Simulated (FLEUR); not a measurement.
## Mn3ZnN: which magnetic order is lowest

Wanted: the moments of Mn3ZnN and the energy of each order that was tried.

Program: FLEUR MaX-R8.1. Level of theory: Wu-Cohen GGA; all-electron FLAPW, Dirac cores, scalar-relativistic bands. Results are calculated unless marked as measured.

## Step 1: The starting structure

The structure is cubic, space group Pm-3m (No. 221). Conventional cell: a = 3.902 Å, b = 3.902 Å, c = 3.902 Å, α = 90.00°, β = 90.00°, γ = 90.00°. Nearest to Mn lie 2 N at 1.95 Å. Nearest to Zn lie 12 Mn at 2.76 Å. Nearest to N lie 6 Mn at 1.95 Å. Farther neighbours and most contacts between anions are not listed.

As a file:

```xyz
5
Lattice="3.9020 0.0000 0.0000 0.0000 3.9020 0.0000 0.0000 0.0000 3.9020" Properties=species:S:1:pos:R:3 pbc="T T T"
Mn    0.0000    1.9510    1.9510
Mn    1.9510    0.0000    1.9510
Mn    1.9510    1.9510    0.0000
Zn    0.0000    0.0000    0.0000
N     1.9510    1.9510    1.9510
```

## Step 2: Start 1: ferro +++

The parallel start comes first: it shows whether parallel moments hold.

inpgen writes inp.xml from crystal.txt; cutoffs, mixing, functional, smearing and local orbitals are then set in the file. The k list default-1 (kpts.xml, not shown) is a Γ-centred 8×8×8 mesh; where the ranks do not divide the number of points, some are split in two of half the weight.

Input file inp.xml:

```
<?xml version="1.0" encoding="UTF-8" standalone="no"?>
<fleurInput fleurInputVersion="0.39">
   <comment>
      Mn3ZnN
   </comment>
   <calculationSetup>
      <cutoffs Kmax="4.4" Gmax="13.2" GmaxXC="13.2" numbands="0"/>
      <scfLoop itmax="90" minDistance="0.00002" maxIterBroyd="15" imix="Anderson" alpha="0.02" precondParam="0.0" spinf="2.0" sdNocoIR="T"/>
      <coreElectrons ctail="T" frcor="F" kcrel="0" coretail_lmax="0"/>
      <xcFunctional name="wc" relativisticCorrections="F"/>
      <magnetism jspins="2"/>
      <soc l_soc="F" theta="0.0" phi="0.0" spav="F"/>
      <expertModes spex="0" secvar="F"/>
      <geometryOptimization l_f="F" forcealpha="1.0" forcemix="BFGS" epsdisp="0.00001" epsforce="0.00001"/>
      <ldaU l_linMix="F" mixParam="0.05" spinf="1.0"/>
   </calculationSetup>
   <cell>
      <bzIntegration valenceElectrons="62.0" mode="hist" fermiSmearingEnergy="0.00183747">
         <kPointListSelection listName="default-1"/>
         <xi:include xmlns:xi="http://www.w3.org/2001/XInclude" href="kpts.xml"> </xi:include>
      </bzIntegration>
      <xi:include xmlns:xi="http://www.w3.org/2001/XInclude" href="sym.xml"> </xi:include>
      <bulkLattice scale="1.0">
         <bravaisMatrix>
            <row-1>    7.3737113381891994     0.0000000000000000     0.0000000000000000</row-1>
            <row-2>    0.0000000000000000     7.3737113381891994     0.0000000000000000</row-2>
            <row-3>    0.0000000000000000     0.0000000000000000     7.3737113381891994</row-3>
         </bravaisMatrix>
      </bulkLattice>
   </cell>
   <atomSpecies>
      <species name="Manganese 3.500" element="Mn" atomicNumber="25">
         <mtSphere radius="2.3" gridPoints="761" logIncrement="0.016"/>
         <atomicCutoffs lmax="8" lnonsphr="6"/>
         <electronConfig flipSpins="F">
            <coreConfig>(1s1/2) (2s1/2) (2p1/2) (2p3/2)</coreConfig>
            <valenceConfig>(3s1/2) (3p1/2) (3p3/2) (4s1/2) (3d3/2) (3d5/2)</valenceConfig>
            <stateOccupation state="(3d3/2)" spinUp="1.25" spinDown="0.75"/>
            <stateOccupation state="(3d5/2)" spinUp="3.0" spinDown="0.0"/>
         </electronConfig>
         <energyParameters s="4" p="4" d="3" f="4"/>
         <lo type="SCLO" l="0" n="3" eDeriv="0"/>
         <lo type="SCLO" l="1" n="3" eDeriv="0"/>
      </species>
      <species name="Zinc (Zn)" element="Zn" atomicNumber="30">
         <mtSphere radius="2.79" gridPoints="923" logIncrement="0.014"/>
         <atomicCutoffs lmax="10" lnonsphr="8"/>
         <electronConfig flipSpins="F">
            <coreConfig>(1s1/2) (2s1/2) (2p1/2) (2p3/2) (3s1/2) (3p1/2) (3p3/2)</coreConfig>
            <valenceConfig>(4s1/2) (3d3/2) (3d5/2)</valenceConfig>
         </electronConfig>
         <energyParameters s="4" p="4" d="3" f="4"/>
      </species>
      <species name="Nitrogen (N)" element="N" atomicNumber="7">
         <mtSphere radius="1.3" gridPoints="431" logIncrement="0.024"/>
         <atomicCutoffs lmax="6" lnonsphr="4"/>
         <electronConfig flipSpins="F">
            <coreConfig>(1s1/2)</coreConfig>
            <valenceConfig>(2s1/2) (2p1/2) (2p3/2)</valenceConfig>
            <stateOccupation state="(2p1/2)" spinUp="0.500000" spinDown="0.500000"/>
            <stateOccupation state="(2p3/2)" spinUp="1.000000" spinDown="1.000000"/>
         </electronConfig>
         <energyParameters s="2" p="2" d="3" f="4"/>
      </species>
   </atomSpecies>
   <atomGroups>
      <atomGroup species="Manganese 3.500">
         <relPos label="                   1">.0000000000 1.000/2.000 1.000/2.000</relPos>
         <relPos label="                   2">1.000/2.000 .0000000000 1.000/2.000</relPos>
         <relPos label="                   3">1.000/2.000 1.000/2.000 .0000000000</relPos>
         <force calculate="T" relaxXYZ="TTT"/>
      </atomGroup>
      <atomGroup species="Zinc (Zn)">
         <relPos label="                   4">.0000000000 .0000000000 .0000000000</relPos>
         <force calculate="T" relaxXYZ="TTT"/>
      </atomGroup>
      <atomGroup species="Nitrogen (N)">
         <relPos label="                   5">1.000/2.000 1.000/2.000 1.000/2.000</relPos>
         <force calculate="T" relaxXYZ="TTT"/>
      </atomGroup>
   </atomGroups>
   <output dos="F" band="F" slice="F">
      <bandDOS minEnergy="-.5*Htr" maxEnergy="0.5*Htr" sigma="0.015" storeEVData="T"/>
      <plotting iplot="0" polar="F">
         <plot TwoD="T" vec1="  1.0  0.0  0.0" vec2="  0.0  1.0  0.0" vec3="  0.0  0.0  1.0" zero="  0.0  0.0  0.0" file="plot"/>
      </plotting>
      <moessbauerParams electricFieldGradient="F" isomerShift="F" coreHyperfine="F" valenceHyperfine="F"/>
   </output>
</fleurInput>
```

Input file crystal.txt:

```
Mn3ZnN
&input film=F cartesian=F /
3.90200000000  0.00000000000  0.00000000000
0.00000000000  3.90200000000  0.00000000000
0.00000000000  0.00000000000  3.90200000000
1.8897261246
1.0 1.0 1.0

5
25 0.00000000000  0.50000000000  0.50000000000 : 3.500
25 0.50000000000  0.00000000000  0.50000000000 : 3.500
25 0.50000000000  0.50000000000  0.00000000000 : 3.500
30 0.00000000000  0.00000000000  0.00000000000
7 0.50000000000  0.50000000000  0.50000000000

&kpt div1=8 div2=8 div3=8 gamma=T /
```

Launch:

```console
OMP_NUM_THREADS=1 inpgen -f crystal.txt > inpgen.log  # inp.xml is then edited as shown
OMP_NUM_THREADS=1 mpirun -n 8 fleur_MPI > fleur.log
```

What it wrote:

```text
Welcome to FLEUR        (www.flapw.de)
      MaX-Release 8.1          (www.max-centre.eu)

 ========== k-point set info ==========
 Selected k-point list: default-1
 k-point list type: mesh
 0 x 0 x 0
 Number of k points: 40

 ------------Calculation Setup---------------------------
 Number of MPI-tasks      :            8
 Number of PE/node        :            8
 Number of OMP-threads    :            1
 k-points in parallel     :            8
 pe's per k-point         :            1
 No of k-point loops      :            5
 Eigenvalue solver        :       lapack
 Number of basis functions:          622
 Approximate size of matrices (H+S) per k-point:         0.006 GB
 --------------------------------------------------------
 Iteration:     1   Distance:      24.57970291 me/bohr^3
 Iteration:     2   Distance:      22.36809839 me/bohr^3
 Iteration:     3   Distance:      11.60834536 me/bohr^3
 Iteration:     4   Distance:      10.03006545 me/bohr^3
 Iteration:     5   Distance:       8.38936512 me/bohr^3
 Iteration:     6   Distance:       7.93902841 me/bohr^3
 Iteration:     7   Distance:       4.06532523 me/bohr^3
 Iteration:     8   Distance:       4.05214426 me/bohr^3
 Iteration:     9   Distance:       4.04683722 me/bohr^3
 Iteration:    10   Distance:       3.10262140 me/bohr^3
[... 31 iterations left out ...]
 Iteration:    42   Distance:       0.00025159 me/bohr^3
 Iteration:    43   Distance:       0.00014395 me/bohr^3
 Iteration:    44   Distance:       0.00014338 me/bohr^3
 Iteration:    45   Distance:       0.00013767 me/bohr^3
 Iteration:    46   Distance:       0.00007840 me/bohr^3
 Iteration:    47   Distance:       0.00006375 me/bohr^3
 Iteration:    48   Distance:       0.00005893 me/bohr^3
 Iteration:    49   Distance:       0.00004744 me/bohr^3
 Iteration:    50   Distance:       0.00002442 me/bohr^3
 Iteration:    51   Distance:       0.00001898 me/bohr^3

 ********************************************************************
 Run finished successfully
 Stop message:
   all done
 ********************************************************************

--- out.xml (last complete iteration) ---
<iteration numberForCurrentRun="   51" overallNumber="   51">
         [... left out ...]
         <bandgap value="0.0006665862" units="eV"/>
         <sumValenceSingleParticleEnergies value="-29.4391106977" units="Htr"/>
         <FermiEnergy value="0.4250971099" units="Htr"/>
         <valenceDensity>
            <mtCharges spin="1">
               <mtCharge atomType="1" total="8.0259149" s="1.1430027" p="3.1684997" d="3.6839773" f="0.0225352"/>
               <mtCharge atomType="2" total="5.9104536" s="0.4290790" p="0.4274054" d="5.0079884" f="0.0310691"/>
               <mtCharge atomType="3" total="1.4104218" s="0.4797079" p="0.9209662" d="0.0087718" f="0.0008601"/>
            </mtCharges>
            <mtCharges spin="2">
               <mtCharge atomType="1" total="5.7702743" s="1.1369207" p="3.1655650" d="1.4379221" f="0.0217712"/>
               <mtCharge atomType="2" total="6.0375886" s="0.4858146" p="0.5555053" d="4.9706301" f="0.0190234"/>
               <mtCharge atomType="3" total="1.5096622" s="0.4893556" p="1.0131294" d="0.0066397" f="0.0004896"/>
            </mtCharges>
            <spinDependentCharge spin="1" total="34.2984119" interstitial="2.8997918" mtSpheres="31.3986201"/>
            <spinDependentCharge spin="2" total="27.7015881" interstitial="2.8435144" mtSpheres="24.8580737"/>
            <totalCharge value="62.0000000000"/>
         </valenceDensity>
         [... left out ...]
         <allElectronCharges>
            <spinDependentCharge spin="1" total="59.2984119" interstitial="2.8999225" mtSpheres="56.3984894"/>
            <spinDependentCharge spin="2" total="52.7015881" interstitial="2.8436479" mtSpheres="49.8579402"/>
            <totalCharge value="111.9999999811"/>
         </allElectronCharges>
         <magneticMomentsInMTSpheres units="muBohr">
            <globalMagMoment atomType="1" vec="0.00000   0.00000   2.25564"/>
            <localMagMoment atomType="1" vec="0.00000   0.00000   2.25564"/>
            <globalMagMoment atomType="2" vec="0.00000   0.00000  -0.12713"/>
            <localMagMoment atomType="2" vec="0.00000   0.00000  -0.12713"/>
            <globalMagMoment atomType="3" vec="0.00000   0.00000  -0.09924"/>
            <localMagMoment atomType="3" vec="0.00000   0.00000  -0.09924"/>
         </magneticMomentsInMTSpheres>
         <moessbauerParams unitsHFF="kG" unitsIS="e/bohr^3" unitsEFG="Htr/bohr^2">
         </moessbauerParams>
         <totalEnergy value="    -5325.2056570756" units="Htr">
            <sumOfEigenvalues value="    -3058.1841749077">
               <coreElectrons value="-3028.7450642101"/>
               <valenceElectrons value="-29.4391106977"/>
            </sumOfEigenvalues>
            <densityCoulombPotentialIntegral value="-8154.5893344278"/>
            <densityEffectivePotentialIntegral value="-8459.6372578956"/>
            <chargeDenXCDenIntegral value="-233.7691742399"/>
            <FockExchangeEnergyValence value="0.0000000000"/>
            <FockExchangeEnergyCore value="0.0000000000"/>
            <atomTypeDependentContributions atomType="1">
               <electronNucleiInteractionDifferentMTs value="4141.7079825808"/>
               <MadelungTerm value="-33.3481650396"/>
            </atomTypeDependentContributions>
            <atomTypeDependentContributions atomType="2">
               <electronNucleiInteractionDifferentMTs value="2167.1821325595"/>
               <MadelungTerm value="-7.2341019066"/>
            </atomTypeDependentContributions>
            <atomTypeDependentContributions atomType="3">
               <electronNucleiInteractionDifferentMTs value="60.4249873647"/>
               <MadelungTerm value="-5.6975291585"/>
            </atomTypeDependentContributions>
            <tkbTimesEntropy value="0.0019771379"/>
            <freeEnergy value="-5325.2076342135"/>
            <extrapolationTo0K value="-5325.2066456445"/>
         </totalEnergy>
         <densityConvergence units="me/bohr^3">
            <chargeDensity spin="1" distance="0.0000076123"/>
            <chargeDensity spin="2" distance="0.0000152305"/>
            <overallChargeDensity distance="0.0000189843"/>
            <spinDensity distance="0.0000148131"/>
         </densityConvergence>
      </iteration>
```

Run time: 93 s. Hardware: 8 MPI ranks of Arm Neoverse V2, shared host; peak memory 0.61 GiB.

Spin moment in the muffin-tin sphere by atom:

```
atom  spin moment in the muffin-tin sphere (μB)
 Mn1                                       2.26
 Mn2                                       2.26
 Mn3                                       2.26
 Zn4                                      -0.13
  N5                                      -0.10
```

Read from the output:

```
free energy                                                       : -144906.2818 eV
program's band gap on this mesh (in a metal only a level spacing) : 6.67e-4 eV
magnetization                                                     : 6.597 μB
final state                                                       : ferromagnetic, with opposed induced moments
```

After 51 cycles the largest moment stands at 2.26 μB.

## Step 3: Order 2, typed as ferri ++-

Another pattern of signs weighs the neighbour shells otherwise.

inp.xml: that of step 2 with these lines changed.

```diff
@@ -44,2 +44,15 @@
       </species>
+      <species name="Manganese -3.500" element="Mn" atomicNumber="25">
+         <mtSphere radius="2.3" gridPoints="761" logIncrement="0.016"/>
+         <atomicCutoffs lmax="8" lnonsphr="6"/>
+         <electronConfig flipSpins="F">
+            <coreConfig>(1s1/2) (2s1/2) (2p1/2) (2p3/2)</coreConfig>
+            <valenceConfig>(3s1/2) (3p1/2) (3p3/2) (4s1/2) (3d3/2) (3d5/2)</valenceConfig>
+            <stateOccupation state="(3d3/2)" spinUp="0.75" spinDown="1.25"/>
+            <stateOccupation state="(3d5/2)" spinUp="0.0" spinDown="3.0"/>
+         </electronConfig>
+         <energyParameters s="4" p="4" d="3" f="4"/>
+         <lo type="SCLO" l="0" n="3" eDeriv="0"/>
+         <lo type="SCLO" l="1" n="3" eDeriv="0"/>
+      </species>
       <species name="Zinc (Zn)" element="Zn" atomicNumber="30">
@@ -69,2 +82,5 @@
          <relPos label="                   2">1.000/2.000 .0000000000 1.000/2.000</relPos>
+         <force calculate="T" relaxXYZ="TTT"/>
+      </atomGroup>
+      <atomGroup species="Manganese -3.500">
          <relPos label="                   3">1.000/2.000 1.000/2.000 .0000000000</relPos>
```

crystal.txt: that of step 2 with these lines changed.

```diff
@@ -11,3 +11,3 @@
 25 0.50000000000  0.00000000000  0.50000000000 : 3.500
-25 0.50000000000  0.50000000000  0.00000000000 : 3.500
+25 0.50000000000  0.50000000000  0.00000000000 : -3.500
 30 0.00000000000  0.00000000000  0.00000000000
```

What it wrote:

```text
[banner, memory and clock lines left out]
Welcome to FLEUR        (www.flapw.de)
      MaX-Release 8.1          (www.max-centre.eu)

 ========== k-point set info ==========
 Selected k-point list: default-1
 k-point list type: mesh
 0 x 0 x 0
 Number of k points: 80

 ------------Calculation Setup---------------------------
 Number of PE/node        :            8
 Number of OMP-threads    :            1
 k-points in parallel     :            8
 pe's per k-point         :            1
 No of k-point loops      :           10
 Eigenvalue solver        :       lapack
 Number of basis functions:          622
 Approximate size of matrices (H+S) per k-point:         0.006 GB
 Iteration:     1   Distance:      24.35740285 me/bohr^3
 Iteration:     2   Distance:      22.14536038 me/bohr^3
 Iteration:     3   Distance:      12.03363602 me/bohr^3
 Iteration:     4   Distance:       9.71069068 me/bohr^3
 Iteration:     5   Distance:       8.32520827 me/bohr^3
 Iteration:     6   Distance:       7.67647154 me/bohr^3
 Iteration:     7   Distance:       6.30741289 me/bohr^3
 Iteration:     8   Distance:       4.99340875 me/bohr^3
 Iteration:     9   Distance:       3.85550464 me/bohr^3
 Iteration:    10   Distance:       3.51644516 me/bohr^3
[... 49 iterations left out ...]
 Iteration:    60   Distance:       0.00039285 me/bohr^3
 Iteration:    61   Distance:       0.00033169 me/bohr^3
 Iteration:    62   Distance:       0.00023650 me/bohr^3
 Iteration:    63   Distance:       0.00018407 me/bohr^3
 Iteration:    64   Distance:       0.00018393 me/bohr^3
 Iteration:    65   Distance:       0.00010695 me/bohr^3
 Iteration:    66   Distance:       0.00007039 me/bohr^3
 Iteration:    67   Distance:       0.00006924 me/bohr^3
 Iteration:    68   Distance:       0.00003380 me/bohr^3
 Iteration:    69   Distance:       0.00001627 me/bohr^3

 ********************************************************************
 Run finished successfully
 Stop message:
   all done
 ********************************************************************

--- out.xml (last complete iteration) ---
<iteration numberForCurrentRun="   69" overallNumber="   69">
         [... left out ...]
         <bandgap value="0.0016831359" units="eV"/>
         <sumValenceSingleParticleEnergies value="-29.4727366752" units="Htr"/>
         <FermiEnergy value="0.4259015724" units="Htr"/>
         <valenceDensity>
            <mtCharges spin="1">
               <mtCharge atomType="1" total="7.8418437" s="1.1496223" p="3.1758534" d="3.4870501" f="0.0216806"/>
               <mtCharge atomType="2" total="5.4598173" s="1.1281757" p="3.1620042" d="1.1373297" f="0.0235729"/>
               <mtCharge atomType="3" total="5.9595851" s="0.4539331" p="0.4736644" d="4.9943548" f="0.0261798"/>
               <mtCharge atomType="4" total="1.4531928" s="0.4828956" p="0.9615228" d="0.0079764" f="0.0007181"/>
            </mtCharges>
            <mtCharges spin="2">
               <mtCharge atomType="1" total="5.9501770" s="1.1326447" p="3.1657875" d="1.6202371" f="0.0230665"/>
               <mtCharge atomType="2" total="8.3058920" s="1.1615626" p="3.1860017" d="3.9295448" f="0.0213117"/>
               <mtCharge atomType="3" total="6.0028901" s="0.4712744" p="0.5105737" d="4.9868377" f="0.0241167"/>
               <mtCharge atomType="4" total="1.4746506" s="0.4843617" p="0.9816448" d="0.0078785" f="0.0006920"/>
            </mtCharges>
            <spinDependentCharge spin="1" total="31.4289620" interstitial="2.8726794" mtSpheres="28.5562826"/>
            <spinDependentCharge spin="2" total="30.5710380" interstitial="2.8872513" mtSpheres="27.6837867"/>
            <totalCharge value="62.0000000000"/>
         </valenceDensity>
         [... left out ...]
         <magneticMomentsInMTSpheres units="muBohr">
            <globalMagMoment atomType="1" vec="0.00000   0.00000   1.89167"/>
            <localMagMoment atomType="1" vec="0.00000   0.00000   1.89167"/>
            <globalMagMoment atomType="2" vec="0.00000   0.00000  -2.84607"/>
            <localMagMoment atomType="2" vec="0.00000   0.00000  -2.84607"/>
            <globalMagMoment atomType="3" vec="0.00000   0.00000  -0.04330"/>
            <localMagMoment atomType="3" vec="0.00000   0.00000  -0.04330"/>
            <globalMagMoment atomType="4" vec="0.00000   0.00000  -0.02146"/>
            <localMagMoment atomType="4" vec="0.00000   0.00000  -0.02146"/>
         </magneticMomentsInMTSpheres>
         [... left out ...]
         <totalEnergy value="    -5325.2113517914" units="Htr">
            <sumOfEigenvalues value="    -3058.2629090454">
               <coreElectrons value="-3028.7901723703"/>
               <valenceElectrons value="-29.4727366752"/>
            </sumOfEigenvalues>
            <densityCoulombPotentialIntegral value="-8154.7020071258"/>
            <densityEffectivePotentialIntegral value="-8459.7332373360"/>
            <chargeDenXCDenIntegral value="-233.7574314787"/>
            <FockExchangeEnergyValence value="0.0000000000"/>
            <FockExchangeEnergyCore value="0.0000000000"/>
         [... left out ...]
            <tkbTimesEntropy value="0.0015115304"/>
            <freeEnergy value="-5325.2128633218"/>
            <extrapolationTo0K value="-5325.2121075566"/>
         </totalEnergy>
         <densityConvergence units="me/bohr^3">
            <chargeDensity spin="1" distance="0.0000131843"/>
            <chargeDensity spin="2" distance="0.0000051847"/>
            <overallChargeDensity distance="0.0000116939"/>
            <spinDensity distance="0.0000162685"/>
         </densityConvergence>
      </iteration>
```

The job ended after 3.9 min (8 MPI ranks; peak memory 0.72 GiB).

Spin moment in the muffin-tin sphere by atom:

```
atom  spin moment in the muffin-tin sphere (μB)
 Mn1                                       1.89
 Mn2                                       1.89
 Mn3                                      -2.85
 Zn4                                      -0.04
  N5                                      -0.02
```

This step gave:

```yaml
free_energy: -144906.4241 eV
program_s_band_gap_on_this_mesh_in_a_metal_only_a_level_spacing: 0.001683 eV
magnetization: 0.8579 μB
final_state: ferrimagnetic
```

It lies 47.4 meV a seeded atom under the first start, and its largest moment is 2.85 μB against 2.26 μB.

[end of part 1 of 2]

[Logs and program files are shortened in this print: banners, set-up blocks, solver, clock and traceback lines can be left out without a mark of their own.]

[Logs are printed without paths, hosts, clocks, repeated set-up lines and the standing remarks that a program may print on its own settings, such as how far it seeks lower states.]

[Hosts, paths, dates, database ids (printed as entryN), source tags and the programs' standing remarks are cut or masked in the printed files.]

[Where a cell is said to come from a database of computed structures, the database is the Materials Project.]
